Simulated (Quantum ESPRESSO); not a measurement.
# Monolayer T-HfS2, strain -3 %: surface electronic structure, part 2 of 4

How far below the vacuum do the levels of monolayer T-HfS2, strain -3 % lie, and where along the normal do they sit? Spin–orbit coupling is left out of the bands unless a step names it.

Quantum ESPRESSO 7.5; DFT, PBEsol, plane waves, ultrasoft GBRV pseudopotentials, scalar-relativistic.

So far, gap on the k-mesh (eV): step 2 (the crystal that the slab is cut from) 1.15.

## 3. Relaxation

System of this step: HfS2. The cell holds 3 atoms: 2 S and 1 Hf. Cell: a = 3.530 Å, b = 3.530 Å, c = 17.859 Å, α = 90.0°, β = 90.0°, γ = 120.0°. It derives from HfS2. How the cell was made: sheets cut from a layered crystal; 1 sheet; biaxial strain (%): -3. Regions: L1, 1 atom (1 S); L2, 1 atom (1 Hf); L3, 1 atom (1 S). Vacuum lies along c.

The cut or typed positions aren't at rest, and spectra shift with geometry, so the relaxation comes first. A dispersion term is on.

relax.in reads:

```
&control
  calculation = 'relax'
  prefix = 'pes'
  outdir = './tmp'
  pseudo_dir = './pp'
  tprnfor = .true.
  nstep = 45
  forc_conv_thr = 0.00117
/
&system
  ibrav = 0
  nat = 3
  ntyp = 2
  ecutwfc = 40.0
  ecutrho = 200.0
  occupations = 'smearing'
  nbnd = 20
  smearing = 'fd'
  degauss = 0.00147
  vdw_corr = 'dft-d3'
  dftd3_version = 4
/
&electrons
  conv_thr = 1.8e-08
  mixing_beta = 0.3
  electron_maxstep = 120
  mixing_mode = 'local-TF'
/
&ions
/
ATOMIC_SPECIES
S 32.0600 s_pbesol_v1.4.uspp.F.UPF
Hf 178.4900 hf_pbesol_v1.uspp.F.UPF
CELL_PARAMETERS angstrom
 3.530474255 0.000000000 0.000000000
 -1.765237127 3.057480392 0.000000000
 0.000000000 0.000000000 17.858806214
ATOMIC_POSITIONS crystal
S 0.333333333 0.666666667 0.580039119
Hf 0.000000000 0.000000000 0.500000000
S 0.666666667 0.333333333 0.419960881
K_POINTS automatic
6 6 1 0 0 0
```

Launch:

```console
> OMP_NUM_THREADS=1 mpirun -n 4 pw.x -nk 4 -in relax.in > relax.out
```

Log:

```text
[banner, memory and clock lines left out]
Program PWSCF v.7.5 starts

          URL

     Message from routine setup:
     using ibrav=0 with symmetry is DISCOURAGED, use correct ibrav instead

     G-vector sticks info

     bravais-lattice index     =            0
     lattice parameter (alat)  =       6.6716  a.u.
     unit-cell volume          =    1300.9055 (a.u.)^3
     number of atoms/cell      =            3
     number of atomic types    =            2
     number of electrons       =        24.00
     number of Kohn-Sham states=           20
     kinetic-energy cutoff     =      40.0000  Ry
     charge density cutoff     =     200.0000  Ry
     scf convergence threshold =      1.8E-08
     mixing beta               =       0.3000
     number of iterations used =            8  local-TF  mixing
     energy convergence thresh.=      1.0E-04
     force convergence thresh. =      1.2E-03
     Exchange-correlation= SLA  PW   PSX  PSC
                           (   1   4  10   8   0   0   0)
     nstep                     =           45

     celldm(1)=   6.671629  celldm(2)=   0.000000  celldm(3)=   0.000000
     celldm(4)=   0.000000  celldm(5)=   0.000000  celldm(6)=   0.000000

     crystal axes: (cart. coord. in units of alat)
               a(1) = (   1.000000   0.000000   0.000000 )
               a(2) = (  -0.500000   0.866025   0.000000 )
               a(3) = (   0.000000   0.000000   5.058472 )

     reciprocal axes: (cart. coord. in units 2 pi/alat)
               b(1) = (  1.000000  0.577350 -0.000000 )
               b(2) = (  0.000000  1.154701  0.000000 )
               b(3) = (  0.000000 -0.000000  0.197688 )

     PseudoPot. # 1 for S  read from file:
     ./pp/s_pbesol_v1.4.uspp.F.UPF
     Pseudo is Ultrasoft + core correction, Zval =  6.0
     Generated by new atomic code, or converted to UPF format
     Using radial grid of  907 points,  6 beta functions with:
                l(1) =   0
                l(2) =   0
                l(3) =   1
                l(4) =   1
                l(5) =   2
                l(6) =   2
     Q(r) pseudized with  8 coefficients,  rinner =    1.300   1.300   1.300
                                                       1.300   1.300

     PseudoPot. # 2 for Hf read from file:
     ./pp/hf_pbesol_v1.uspp.F.UPF
     Pseudo is Ultrasoft + core correction, Zval = 12.0
     Generated by new atomic code, or converted to UPF format
     Using radial grid of  921 points,  8 beta functions with:
                l(1) =   0
                l(2) =   0
                l(3) =   0
                l(4) =   1
                l(5) =   1
                l(6) =   2
                l(7) =   2
                l(8) =   3
     Q(r) pseudized with  6 coefficients,  rinner =    1.200   1.200   1.200
                                                       1.200   1.200   1.200
                                                       1.200

     atomic species   valence    mass     pseudopotential
     S                 6.00    32.06000     S ( 1.00)
     Hf               12.00   178.49000     Hf( 1.00)

     12 Sym. Ops., with inversion, found

   Cartesian axes

     site n.     atom                  positions (alat units)
         1        S      tau(   1) = (  -0.0000000   0.5773503   2.9341118  )
         2        Hf     tau(   2) = (   0.0000000   0.0000000   2.5292361  )
         3        S      tau(   3) = (   0.5000000   0.2886751   2.1243605  )

     DFT-D3 Dispersion Correction (3-body terms):
       Reference C6 values for interpolation:

         atom   Coordination number   C6
         S          0.000           268.01
         S          0.995           261.99
         S          1.990           251.62
         Hf         0.000          2882.48
         Hf         1.925          1560.77
         Hf         3.884           841.95

       Values used:

         atom   Coordination number  R0_AB[au]  C6      C8
         S          3.252            3.128    251.62  12327.25
         Hf         9.865            4.011    841.95 170130.07
         S          3.252            3.128    251.62  12327.25

         Molecular C6 ( Ry / a.u.^6 ) =      3680.30

     number of k points=     7  Fermi-Dirac smearing, width (Ry)=  0.0015
                       cart. coord. in units 2pi/alat
        k(    1) = (   0.0000000   0.0000000   0.0000000), wk =   0.0555556
        k(    2) = (   0.0000000   0.1924501   0.0000000), wk =   0.3333333
        k(    3) = (   0.0000000   0.3849002   0.0000000), wk =   0.3333333
        k(    4) = (   0.0000000  -0.5773503   0.0000000), wk =   0.1666667
        k(    5) = (   0.1666667   0.2886751   0.0000000), wk =   0.3333333
        k(    6) = (   0.1666667   0.4811252   0.0000000), wk =   0.6666667
        k(    7) = (   0.3333333   0.5773503   0.0000000), wk =   0.1111111

     Dense  grid:    61975 G-vectors     FFT dimensions: (  32,  32, 160)

     Smooth grid:    44529 G-vectors     FFT dimensions: (  27,  27, 135)

     Check: negative core charge=   -0.000015

     Initial potential from superposition of free atoms

     starting charge      21.9999, renormalised to      24.0000

     negative rho (up, down):  1.151E-01 0.000E+00
     Starting wfcs are   21 randomized atomic wfcs

     per-process dynamical memory:    57.0 Mb

     Self-consistent Calculation

     iteration #  1     ecut=    40.00 Ry     beta= 0.30
     Davidson diagonalization with overlap
     ethr =  1.00E-02,  avg # of iterations =  6.9

     negative rho (up, down):  1.082E-01 0.000E+00

     total energy              =    -207.26184477 Ry
     estimated scf accuracy    <       1.01200669 Ry

     iteration #  2     ecut=    40.00 Ry     beta= 0.30
     Davidson diagonalization with overlap
     ethr =  4.22E-03,  avg # of iterations =  1.0

     negative rho (up, down):  8.628E-02 0.000E+00

     total energy              =    -206.75089306 Ry
     estimated scf accuracy    <       0.69286305 Ry

     iteration #  3     ecut=    40.00 Ry     beta= 0.30
     Davidson diagonalization with overlap
     ethr =  2.89E-03,  avg # of iterations =  2.4

     negative rho (up, down):  9.300E-02 0.000E+00

     total energy              =    -206.94485508 Ry
     estimated scf accuracy    <       0.06950039 Ry

     iteration #  4     ecut=    40.00 Ry     beta= 0.30
     Davidson diagonalization with overlap
     ethr =  2.90E-04,  avg # of iterations =  6.1

     negative rho (up, down):  9.512E-02 0.000E+00

     total energy              =    -206.96098021 Ry
     estimated scf accuracy    <       0.01979268 Ry

     iteration #  5     ecut=    40.00 Ry     beta= 0.30
[...]
total energy              =    -206.94638241 Ry
     estimated scf accuracy    <          4.4E-09 Ry

     iteration # 10     ecut=    40.00 Ry     beta= 0.30
     Davidson diagonalization with overlap
     ethr =  1.84E-11,  avg # of iterations =  2.0

[...]
End of self-consistent calculation

[...]
k = 0.0000-0.5774 0.0000 (  5578 PWs)   bands (ev):

[...]
k = 0.1667 0.4811 0.0000 (  5551 PWs)   bands (ev):

[...]
k = 0.3333 0.5774 0.0000 (  5535 PWs)   bands (ev):

[...]
4.4967   6.3606   7.5044   7.8213

     the Fermi energy is    -1.0611 ev

!    total energy              =    -206.94638241 Ry
     estimated scf accuracy    <          5.8E-10 Ry
     smearing contrib. (-TS)   =      -0.00000000 Ry
     internal energy E=F+TS    =    -206.94638241 Ry

     The total energy is F=E-TS. E is the sum of the following terms:
     one-electron contribution =    -653.51764628 Ry
     hartree contribution      =     326.90910478 Ry
     xc contribution           =     -92.08559329 Ry
     ewald contribution        =     211.79031686 Ry
     DFT-D3 Dispersion         =      -0.04256447 Ry

     convergence has been achieved in  10 iterations

     negative rho (up, down):  1.123E-01 0.000E+00

     Forces acting on atoms (cartesian axes, Ry/au):

     atom    1 type  1   force =    -0.00000000   -0.00000000    0.00013659
     atom    2 type  2   force =     0.00000000    0.00000000    0.00000000
     atom    3 type  1   force =     0.00000000    0.00000000   -0.00013659

     Total force =     0.000193     Total SCF correction =     0.000020
     SCF correction compared to forces is large: reduce conv_thr to get better values
     Energy error            =      2.8E-04 Ry
     Gradient error          =      1.4E-04 Ry/Bohr

     number of scf cycles    =   4
     number of bfgs steps    =   3

     energy             old  =    -206.9460994260 Ry
     energy             new  =    -206.9463824098 Ry

     CASE: energy            _new < energy            _old

     new trust radius        =       0.0005015073 bohr
     new conv_thr            =       0.0000000002 Ry

ATOMIC_POSITIONS (crystal)
S                0.3333333330        0.6666666670        0.5823143081
Hf              -0.0000000000       -0.0000000000        0.5000000000
S                0.6666666670        0.3333333330        0.4176856919

     XML data file
     NEW-OLD atomic charge density approx. for the potential

     Check: negative core charge=   -0.000015

     negative rho (up, down):  1.123E-01 0.000E+00

     per-process dynamical memory:    62.1 Mb

     Self-consistent Calculation

     iteration #  1     ecut=    40.00 Ry     beta= 0.30
     Davidson diagonalization with overlap
     ethr =  1.00E-06,  avg # of iterations =  2.0

     Threshold (ethr) on eigenvalues was too large:
     Diagonalizing with lowered threshold

     Davidson diagonalization with overlap
     ethr =  1.73E-10,  avg # of iterations =  5.0

     negative rho (up, down):  1.123E-01 0.000E+00

     total energy              =    -206.94638249 Ry
     estimated scf accuracy    <       0.00000006 Ry

     iteration #  2     ecut=    40.00 Ry     beta= 0.30
     Davidson diagonalization with overlap
     ethr =  2.40E-10,  avg # of iterations =  1.0

     negative rho (up, down):  1.123E-01 0.000E+00

     total energy              =    -206.94638248 Ry
     estimated scf accuracy    <       0.00000003 Ry

     iteration #  3     ecut=    40.00 Ry     beta= 0.30
     Davidson diagonalization with overlap
     ethr =  1.28E-10,  avg # of iterations =  2.0

     negative rho (up, down):  1.123E-01 0.000E+00

     total energy              =    -206.94638248 Ry
     estimated scf accuracy    <          9.5E-10 Ry

     iteration #  4     ecut=    40.00 Ry     beta= 0.30
     Davidson diagonalization with overlap
     ethr =  3.98E-12,  avg # of iterations =  2.4

     negative rho (up, down):  1.123E-01 0.000E+00

     total energy              =    -206.94638248 Ry
     estimated scf accuracy    <          2.6E-10 Ry

     iteration #  5     ecut=    40.00 Ry     beta= 0.30
     Davidson diagonalization with overlap
     ethr =  1.09E-12,  avg # of iterations =  2.0

     negative rho (up, down):  1.123E-01 0.000E+00

     End of self-consistent calculation

          k = 0.0000 0.0000 0.0000 (  5587 PWs)   bands (ev):

[...]
3.8812   4.1260   4.1766   4.1766

          k = 0.0000 0.1925 0.0000 (  5569 PWs)   bands (ev):

[...]
3.9325   4.1183   4.4627   4.9266

          k = 0.0000 0.3849 0.0000 (  5566 PWs)   bands (ev):

[...]
4.5081   5.0788   5.3571   5.9160

          k = 0.0000-0.5774 0.0000 (  5578 PWs)   bands (ev):

   -63.3104 -32.1657 -31.9853 -31.9606 -13.4798 -12.8690  -6.6809  -4.8568
    -4.1881  -4.1020  -3.0505  -2.5954  -0.6220   2.8273   3.0222   4.4790
     4.6887   4.8258   6.1792   6.6603

          k = 0.1667 0.2887 0.0000 (  5551 PWs)   bands (ev):

   -63.3142 -32.0550 -32.0066 -31.9509 -13.7989 -13.2447  -5.2103  -5.2049
    -4.5564  -3.7570  -3.2974  -2.3083   0.7165   0.9576   2.6660   3.4841
     4.1470   4.8289   5.4537   5.9171

          k = 0.1667 0.4811 0.0000 (  5551 PWs)   bands (ev):

   -63.3104 -32.1314 -31.9965 -31.9848 -13.3384 -13.0350  -6.1344  -5.1370
    -4.2058  -3.9662  -3.6960  -2.9937   0.4204   1.9825   2.8801   3.9285
     5.3557   5.6950   6.2088   6.5673

          k = 0.3333 0.5774 0.0000 (  5535 PWs)   bands (ev):

   -63.3092 -32.0840 -32.0840 -31.9789 -13.0695 -13.0695  -5.5319  -5.2865
    -5.2865  -3.6604  -3.6604  -3.5573   1.3374   2.0189   2.0189   4.4963
     4.4963   6.3592   7.5047   7.8208

     the Fermi energy is    -1.0616 ev

!    total energy              =    -206.94638248 Ry
     estimated scf accuracy    <          6.8E-11 Ry
     smearing contrib. (-TS)   =      -0.00000000 Ry
     internal energy E=F+TS    =    -206.94638248 Ry

     The total energy is F=E-TS. E is the sum of the following terms:
     one-electron contribution =    -653.46884348 Ry
     hartree contribution      =     326.88453875 Ry
     xc contribution           =     -92.08523886 Ry
     ewald contribution        =     211.76572399 Ry
     DFT-D3 Dispersion         =      -0.04256288 Ry

     convergence has been achieved in   5 iterations

     negative rho (up, down):  1.123E-01 0.000E+00

     Forces acting on atoms (cartesian axes, Ry/au):

     atom    1 type  1   force =    -0.00000000   -0.00000000    0.00000719
     atom    2 type  2   force =     0.00000000    0.00000000    0.00000000
     atom    3 type  1   force =    -0.00000000   -0.00000000   -0.00000719

     Total force =     0.000010     Total SCF correction =     0.000010
     SCF correction compared to forces is large: reduce conv_thr to get better values
     Energy error            =      7.4E-08 Ry
     Gradient error          =      7.2E-06 Ry/Bohr

     bfgs converged in   5 scf cycles and   4 bfgs steps
     (criteria: energy <  1.0E-04 Ry, force <  1.2E-03 Ry/Bohr)

     End of BFGS Geometry Optimization

     Final energy             =    -206.9463824842 Ry

     File ./tmp/pes.bfgs deleted, as requested
Begin final coordinates

ATOMIC_POSITIONS (crystal)
S                0.3333333330        0.6666666670        0.5823143081
Hf              -0.0000000000       -0.0000000000        0.5000000000
S                0.6666666670        0.3333333330        0.4176856919
End final coordinates

     XML data file, charge density, pseudopotentials, collected wavefunctions

                                        0.00s GPU  (     377 calls)

Note: The following floating-point exceptions are signalling: IEEE_UNDERFLOW_FLAG
Note: The following floating-point exceptions are signalling: IEEE_UNDERFLOW_FLAG
Note: The following floating-point exceptions are signalling: IEEE_UNDERFLOW_FLAG
Note: The following floating-point exceptions are signalling: IEEE_UNDERFLOW_FLAG
```

Elapsed: 1.7 min, on 4 MPI ranks of Arm Neoverse N1, shared host.

Relaxation path:

```csv
step,energy less that of the first step (eV),largest force (eV/Å)
1,0.0000,0.5453
2,-0.0105,0.3918
3,-0.0181,0.2258
4,-0.0220,0.0035
5,-0.0220,0.0002
```

The atoms that moved most (Å):

```csv
atom,dx,dy,dz,length
S3,0.000,0.000,-0.041,0.041
S1,0.000,0.000,0.041,0.041
```

The relaxed structure:

```xyz
3
Lattice="3.5305 0.0000 0.0000 -1.7652 3.0575 0.0000 0.0000 0.0000 17.8588" Properties=species:S:1:pos:R:3
S     0.0000    2.0383   10.3994
Hf    0.0000    0.0000    8.9294
S     1.7652    1.0192    7.4594
```

Numbers from this step:

```yaml
free_energy: -2815.6490 eV
fermi_energy: -1.062 eV
gap_on_the_k_mesh: 0.8953 eV
```

The relaxation ends 7.3 meV an atom lower, with a largest force of 1.8e-4 eV/Å.

(Part 2 of 4 ends here.)

[Logs are printed without paths, hosts, clocks, repeated set-up lines and the standing remarks that a program may print on its own settings, such as how far it seeks lower states.]

[Hosts, paths, dates, database ids (printed as entryN), source tags and the programs' standing remarks are cut or masked in the printed files.]

[Maps of the electrostatic potential energy from the unnamed code leave out the sawtooth potential of an applied field or a dipole correction, so their vacuum need not be flat; work functions include it.]
